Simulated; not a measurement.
# GaP (F-43m): V_Ga, q = −1

One charge state (−1) of a vacancy in GaP (F-43m), run in a cell of 54 host atoms with 1 Ga taken out.

Main program and level: unnamed code; plane-wave PAW DFT, r2SCAN and HSE06; relaxation and single points of a defect supercell at fixed charge in a uniform background.

## Step 1: Starting point

The cell holds 53 atoms: 26 Ga and 27 P. Its edges and angles: a = 11.565 Å, b = 11.565 Å, c = 11.565 Å, α = 60.0°, β = 60.0°, γ = 60.0°. It derives from GaP (space group F-43m). Nearest the centre at fractional (0.667, 0.333, 0.667): P28 at 2.36 Å, P24 at 2.36 Å, P40 at 2.36 Å, P22 at 2.36 Å, Ga41 at 3.85 Å, Ga37 at 3.85 Å, Ga43 at 3.85 Å, Ga5 at 3.85 Å. The cell carries charge −1.

Coordinates:

```xyz
53
Lattice="0.0000 8.1774 8.1774 8.1774 0.0000 8.1774 8.1774 8.1774 0.0000" Properties=species:S:1:pos:R:3 pbc="T T T"
Ga    0.0000    0.0000    0.0000
P     4.0887    4.0887    4.0887
Ga    2.7258    2.7258    0.0000
P     6.8145    6.8145    4.0887
Ga    5.4517    5.4517    0.0000
P     9.5404    9.5404    4.0887
Ga    2.7258    0.0000    2.7258
P     6.8145    4.0887    6.8145
Ga    5.4516    2.7258    2.7258
P     9.5403    6.8145    6.8145
Ga    8.1774    5.4517    2.7258
P    12.2662    9.5404    6.8145
Ga    5.4517    0.0000    5.4517
P     9.5404    4.0887    9.5404
Ga    8.1774    2.7258    5.4517
P    12.2662    6.8145    9.5404
Ga   10.9033    5.4517    5.4517
P    14.9920    9.5404    9.5404
Ga    0.0000    2.7258    2.7258
P     4.0887    6.8145    6.8145
Ga    2.7258    5.4516    2.7258
P     6.8145    9.5403    6.8145
Ga    5.4517    8.1774    2.7258
P     9.5404   12.2662    6.8145
Ga    2.7258    2.7258    5.4516
P     6.8145    6.8145    9.5403
Ga    5.4516    5.4516    5.4516
P     9.5403    9.5403    9.5403
Ga    8.1774    8.1774    5.4516
P    12.2662   12.2662    9.5403
Ga    5.4517    2.7258    8.1774
P     9.5404    6.8145   12.2662
Ga    8.1774    5.4516    8.1774
P    12.2662    9.5403   12.2662
Ga   10.9033    8.1774    8.1774
P    14.9920   12.2662   12.2662
Ga    0.0000    5.4517    5.4517
P     4.0887    9.5404    9.5404
Ga    2.7258    8.1774    5.4517
P     6.8145   12.2662    9.5404
Ga    5.4517   10.9033    5.4517
P     9.5404   14.9920    9.5404
Ga    2.7258    5.4517    8.1774
P     6.8145    9.5404   12.2662
Ga    5.4516    8.1774    8.1774
P     9.5403   12.2662   12.2662
P    12.2662   14.9920   12.2662
Ga    5.4517    5.4517   10.9033
P     9.5404    9.5404   14.9920
Ga    8.1774    8.1774   10.9033
P    12.2662   12.2662   14.9920
Ga   10.9033   10.9033   10.9033
P    14.9920   14.9920   14.9920
```

The host's dielectric constants go in as inputs: 10.68 for the electrons alone, 12.72 with the ions, computed on the host (DFPT, PBEsol).

The cell's shortest repeat is 11.6 Å.

## Step 2: Geometry, r2SCAN

Each atom starts 0.05 Å or so off its site in a random direction: a symmetric start keeps its symmetry, and would miss off-centre moves and Jahn–Teller distortions. Forces are taken on a 2×2×2 shifted mesh. The cell holds 1 electron more than the neutral one, with a uniform background that keeps it neutral on the whole.

A first try with fixed occupations did not converge (137 cycles in all, 14 s). This run has a Fermi–Dirac width of 0.01 eV.

File qm1.relax_smeared/input.yaml:

```yaml
crystal:
  lattice:
    - [0.0, 2.7258125, 2.7258125]
    - [2.7258125, 0.0, 2.7258125]
    - [2.7258125, 2.7258125, 0.0]
  atoms:
    - { symbol: Ga, position: [0.0, 0.0, 0.0] }
    - { symbol: P, position: [0.75, 0.75, 0.75] }
  supercell: [3, 3, 3]
  defects: [{ vacancy: 46 }]
total_charge: -1
basis:
  ecutwfc: 500
  xc_grid: 2
hamiltonian:
  xc: r2scan
  pseudopotentials: { kind: paw, paw: { folder: soft_1 } }
kpoints:
  mp_grid: { grid: [2, 2, 2], shift: [0.5, 0.5, 0.5] }
scf:
  occupations: { method: fermi_dirac, width: 0.01 }
  max_iter: 60
output:
  forces: true
  charged_corrections:
    epsilon: 10.68
    static_epsilon: 12.72
    defect_position: [0.666667, 0.333333, 0.666667]
relax:
  f_tol: 0.02
  max_steps: 60
  random_displacement: { amplitude: 0.05, seed: 2686 }
checkpoint:
  write: "../qm1.relax_smeared.run"
  compress: false
  write_wavefunctions: true
  write_every: 100000
```

Launch:

```console
> dft run input.yaml --threads 32 --pin off --max-ram 84787MiB --backend cuda --events-out ev --progress --plain --runs-dir out --max-vram 78GiB
```

Numbers of over 12 decimals in the logs are rounded to 6 here.

What it wrote:

```text
[... repeated set-up lines and file paths are left out, and long positions are rounded to six places ...]
Engine: dft, aarch64-unknown-linux-gnu
Pseudopotentials: kind: paw
Pseudopotential: Ga, paw, valence charge 13, recommended cutoff 500 eV (meta_gga), soft_1/Ga.paw
Pseudopotential: P, paw, valence charge 5, recommended cutoff 500 eV (meta_gga), soft_1/P.paw
Functional definition: r2SCAN
  parameter k0 = 0.174
  parameter k1 = 0.065
  parameter a1 = 4.9479
  exchange = r2scan_x(k0 = k0, k1 = k1, a1 = a1)
  correlation = r2scan_c
[...]
Crystal: 53 atoms, lattice volume = 1093.658 Å³
Basis set: ecut = 500 eV, 27725 PW (Γ), exchange–correlation on 180×180×180 points (8 copies of the dense FFT grid, shifted against one another)
Bands: 290, of which v1, the nominal top of the filled ones, is band 237 counted from 1 (236 counted from 0)
Symmetry: 1 space group operations
k-points: 4 of 8 (time reversal used)
Non-local potential: Ga, projectors of the file, l = 0: 2, l = 1: 2, l = 2: 3, l = 3: 1
Non-local potential: P, projectors of the file, l = 0: 2, l = 1: 2, l = 2: 1
PAW form: soft (Blöchl's): semilocal exchange-correlation on the pseudo side does not see the compensation charge
PAW frozen core: Ga, regenerated for the run's functional (the file was generated under x = pbe(κ = 0.804, μ = 0.219515), c = pbe(β = 0.066725))
PAW frozen core: P, regenerated for the run's functional (the file was generated under x = pbe(κ = 0.804, μ = 0.219515), c = pbe(β = 0.066725))
PAW one-centre angular grid: Ga, 590 points (default); XC on 160 Gauss nodes
PAW one-centre angular grid: P, 302 points (default); XC on 160 Gauss nodes
Initial density: superposition of atomic densities (chi_scale 0.1, normalization cell, long waves kept (reshape's long-wave potential 0.06 eV rms))
Initial wavefunctions: pseudopotential atomic-orbital guess
[...]
Functional: x = r2scan, c = r2scan; τ floored in thin density (d = 2e-4 eV/Å³)
SCF iter   1: F=—  HF=-119059.689242 eV  |Δ(HF+E_count)|=         —  Δρ=4.50e-2  dr2=1.66e1  dr2_τ=4.56e-1  Hψ=4851
preconditioner: auto → Kerker (q_TF=auto, 2.373 Å⁻¹)  [metal: Δε(μ)=0.015 eV  Ē_g=14.206 eV  σ=0.010 eV  W_gap=0.35  n_scr=258 (ndim 8)  ℏωp=24.4 eV  f_vac=0.000  D(μ)=33.26/eV (n_scr^D=258)]
SCF iter   2: F=—  HF=-119059.936617 eV  |Δ(HF+E_count)|=   2.47e-1  Δρ=2.89e-2  dr2=6.99e0  dr2_τ=3.72e-2  Hψ=1359
SCF iter   3: F=—  HF=-119061.556603 eV  |Δ(HF+E_count)|=    1.62e0  Δρ=1.17e-2  dr2=5.62e0  dr2_τ=6.67e-2  Hψ=1368
[...]
SCF iter  14: F=-119060.503153 eV  HF=-119060.503156 eV  |Δ(HF+E_count)|=   4.38e-7  Δρ=1.06e-5  dr2=4.45e-6  dr2_τ=2.70e-8  Hψ=3335
SCF 1 converged in 14 iterations: F = -119060.503153 eV  dr2 = 4.45e-6
  greatest PAW one-centre occupation: 0.993 electrons in one spin orbital (limit 2), on the Ga atom at site 34 (counted from 0), in its partial waves of l = 2
relax step   1: F+E_penalty+E_count = -119060.50315259 eV  Δ(F+E_penalty+E_count) = +0.000e0 eV  max|allowed force component| = 1.140e0 eV/Å  Δτ_max = 0.0000 Å  (14 SCF iters, dr2 threshold 1.00e-5 eV, accepted)
[... the SCF cycles and remarks between the steps are left out from here to the last step ...]
relax step   2: F+E_penalty+E_count = -119061.39305593 eV  Δ(F+E_penalty+E_count) = -8.899e-1 eV  max|allowed force component| = 3.368e-1 eV/Å  Δτ_max = 0.1654 Å  (10 SCF iters, dr2 threshold 8.13e-5 eV, accepted)
relax step   3: F+E_penalty+E_count = -119061.51037301 eV  Δ(F+E_penalty+E_count) = -1.173e-1 eV  max|allowed force component| = 1.211e-1 eV/Å  Δτ_max = 0.0610 Å  (10 SCF iters, dr2 threshold 7.09e-6 eV, accepted)
relax step   4: F+E_penalty+E_count = -119061.52240051 eV  Δ(F+E_penalty+E_count) = -1.203e-2 eV  max|allowed force component| = 5.943e-2 eV/Å  Δτ_max = 0.0536 Å  (10 SCF iters, dr2 threshold 1.28e-6 eV, accepted)
relax step   5: F+E_penalty+E_count = -119061.52582514 eV  Δ(F+E_penalty+E_count) = -3.425e-3 eV  max|allowed force component| = 2.896e-2 eV/Å  Δτ_max = 0.0421 Å  (9 SCF iters, dr2 threshold 4.56e-7 eV, accepted)
[...]
SCF iter   1: F=—  HF=-119061.523316 eV  |Δ(HF+E_count)|=         —  Δρ=3.80e-4  dr2=8.64e-4  dr2_τ=9.31e-4  Hψ=2827
[...]
SCF iter   8: F=-119061.526503 eV  HF=-119061.526503 eV  |Δ(HF+E_count)|=   4.38e-8  Δρ=1.63e-6  dr2=2.71e-8  dr2_τ=6.02e-10  Hψ=3518
SCF 6 converged in 8 iterations: F = -119061.526503 eV  dr2 = 2.71e-8
relax step   6: F+E_penalty+E_count = -119061.52650298 eV  Δ(F+E_penalty+E_count) = -6.778e-4 eV  max|allowed force component| = 1.630e-2 eV/Å  Δτ_max = 0.0073 Å  (8 SCF iters, accepted)
[...]
NSCF: frozen V_eff on 4 k-points
the band table was solved once a step of the walk had ended and its energy, with any forces and stress, was formed, with the checks that follow a solve (5230 applications of the Hamiltonian). They found nothing against the state; [...]
[...]
iter 1 solved again at ethr=5.76e-12 eV; its pass at ethr=3.10e-3 eV (dr2=2.73e-8 eV) is discarded
SCF iter   1: F=—  HF=-119061.526503 eV  |Δ(HF+E_count)|=         —  Δρ=1.63e-6  dr2=2.72e-8  dr2_τ=6.04e-10  Hψ=4177
[...]
SCF iter   2: F=-119061.526503 eV  HF=-119061.526503 eV  |Δ(HF+E_count)|=   2.66e-8  Δρ=1.06e-6  dr2=1.38e-8  dr2_τ=1.84e-10  Hψ=2468
SCF 7 converged in 2 iterations: F = -119061.526503 eV  dr2 = 1.38e-8
[...]
NSCF: frozen V_eff on 4 k-points
the band table was solved once a step of the walk had ended and its energy, with any forces and stress, was formed, with the checks that follow a solve (4180 applications of the Hamiltonian). They found nothing against the state; [...]
SCF converged after 2 iterations
Free energy (F): -119061.526503 eV
Harris-Foulkes:  -119061.526503 eV  (|F-HF|=1.34e-8)
Internal energy: -119061.516262 eV  (E = F + TS)
E sigma→0 (E₀):  -119061.521383 eV
Entropy (-TS):   -0.010241 eV (-0.193 meV/atom)
Fermi energy:    6.727580 eV
--- Per-component energies (eV) ---
  E_band       = -1866.398877
  E_kinetic    = 4746.832748
  E_local      = -44656.987239  (includes V_loc(G=0)·N_el)
  E_nonlocal   = -1503.377934
  E_hartree    = 26928.556054
  E_xc         = -3338.489404
  E_vxc        = -3269.625425  (∫ρ·V_xc dr)
  E_paw        = -67463.192046  (= ΣΔE_a)
  E_vpaw       = -11197.401649  (= ΣTr[D̂ρ^β])
  E_aug_tail   = 0.000813  (compensation charges beyond the density's cutoff)
  E_vtau       = 157.047871  (kinetic-family band-sum trace: ∫τ·v_τ [+ j·A + Jᵃ·Aᵃ] dr)
  E_ewald      = -33755.426815
  E_core_change = -19.432439  (= ΣΔE_core)
  E_smearing   = -0.010241  (= −TS)
  E_closure    = -0.000000  (closes the sum)
  E_deformation_potential = -13.184828  (in the stress; not in F)
  Σ components = -119061.526503   (vs F -119061.526503, Δ=0.00e0)
--- Forces (eV/Å), atoms counted from 1 ---
  atom   1  Ga     0.00067140     0.00120221    -0.00017461
  atom   2  P      0.00272035     0.00768015     0.00261314
  [... 2 atoms left out ...]
  atom   5  Ga    -0.00013007     0.00529022     0.00754886
  [... 1 atom left out ...]
  [... 47 more lines of this table ...]
  max |Σ_I F_I| component: 5.56e-4 eV/Å
--- Charged-cell corrections in eV (Makov–Payne, q = -1.000 e, ε = 12.720) ---
  F (periodic)     = -119061.526503  (uncorrected; the corrections below are reported, never added to it)
  E_corr1          = +0.158677  (monopole, q²α_M/2εL)
  F Makov-Payne    = -119061.367826  (F + E_corr1; no measured alignment; for a localised charge, not one spread in a band: unchecked)
  no potential alignment in this run, which stands beside a crystal: run the host's input off dft write-host-input, and read the two finished runs by dft place-levels (neither reads a slab, a wire or a sheet, whose cell leaves a vacuum)
--- Band table (eV) ---
  k-point 0: bands = ["-8.5366", "-8.5350", "-8.5350", "-8.5267", "-8.5235", "-8.5235", "-8.5193", "-8.5107", "-8.5105", "-8.4943", [... rest cut ...]
  k-point 1: bands = ["-8.5395", "-8.5350", "-8.5350", "-8.5289", "-8.5245", "-8.5233", "-8.5166", "-8.5105", "-8.5092", "-8.4933", [... rest cut ...]
--- Relaxed structure (6 steps of the walk, 6 accepted, 0 SCFs on fresh bases) ---
  F+E_penalty+E_count = -119061.52650298 eV   max|allowed force component| = 1.630e-2 eV/Å
  atoms:
    - { symbol: Ga, position: [-0.000662, 0.002288, -0.001679] }
    - { symbol: P, position: [0.249705, 0.251034, 0.248617] }
    [... 2 atoms left out ...]
    - { symbol: Ga, position: [-0.004717, 0.007987, 0.663881] }
    [... 1 atom left out ...]
  [... 47 more lines of this table ...]
```

Run time: 13 s. Hardware: 1 × NVIDIA GB200 with 32 threads of Arm Neoverse V2, shared host; peak memory 2.9 GiB.

Step by step:

| step | energy less that of the first step (eV) | largest force component (eV/Å) |
| --- | --- | --- |
| 1 | 0.0000 | 1.1404 |
| 2 | -0.8899 | 0.3368 |
| 3 | -1.0072 | 0.1211 |
| 4 | -1.0192 | 0.0594 |
| 5 | -1.0227 | 0.0290 |
| 6 | -1.0234 | 0.0163 |

The atoms that moved most (Å, from the sites as typed, ahead of the random displacement, the mean shift of all atoms taken out):

| atom | dx | dy | dz | length |
| --- | --- | --- | --- | --- |
| P22 | 0.135 | 0.143 | 0.128 | 0.235 |
| Ga45 | 0.059 | 0.064 | -0.083 | 0.120 |
| Ga29 | -0.085 | 0.062 | 0.054 | 0.118 |
| Ga41 | 0.056 | -0.087 | 0.052 | 0.116 |
| P28 | -0.052 | 0.088 | -0.044 | 0.111 |
| P40 | 0.078 | -0.062 | -0.044 | 0.109 |
| P24 | -0.053 | -0.062 | 0.069 | 0.107 |
| Ga5 | 0.039 | -0.056 | 0.015 | 0.070 |

The largest force component ends at 0.0163 eV/Å, within the tolerance of 0.02 eV/Å. The energy fell by 1.02 eV, counted from the randomly displaced start.

Neighbours of the ideal centre at the end:

| atom | distance (Å) |
| --- | --- |
| P22 | 2.121 |
| P24 | 2.246 |
| P40 | 2.257 |
| P28 | 2.266 |
| Ga29 | 3.769 |
| Ga41 | 3.769 |
| Ga45 | 3.770 |
| Ga5 | 3.782 |
| Ga37 | 3.782 |
| Ga35 | 3.794 |
| Ga25 | 3.796 |
| Ga50 | 3.807 |
| Ga9 | 3.808 |
| Ga43 | 3.809 |
| Ga11 | 3.823 |
| Ga52 | 3.836 |

(Continued in part 2 of 2.)

[Logs are printed without paths, hosts, clocks, repeated set-up lines and the standing remarks that a program may print on its own settings, such as how far it seeks lower states.]

[Hosts, paths, dates, database ids (printed as entryN), source tags and the programs' standing remarks are cut or masked in the printed files.]

[A defect's name tells the site on which it was built; relaxed atoms can leave that site.]

[For some hosts the program warned that the k-mesh of the response run may be too coarse for force constants and the static dielectric constant; such warnings are not shown here.]
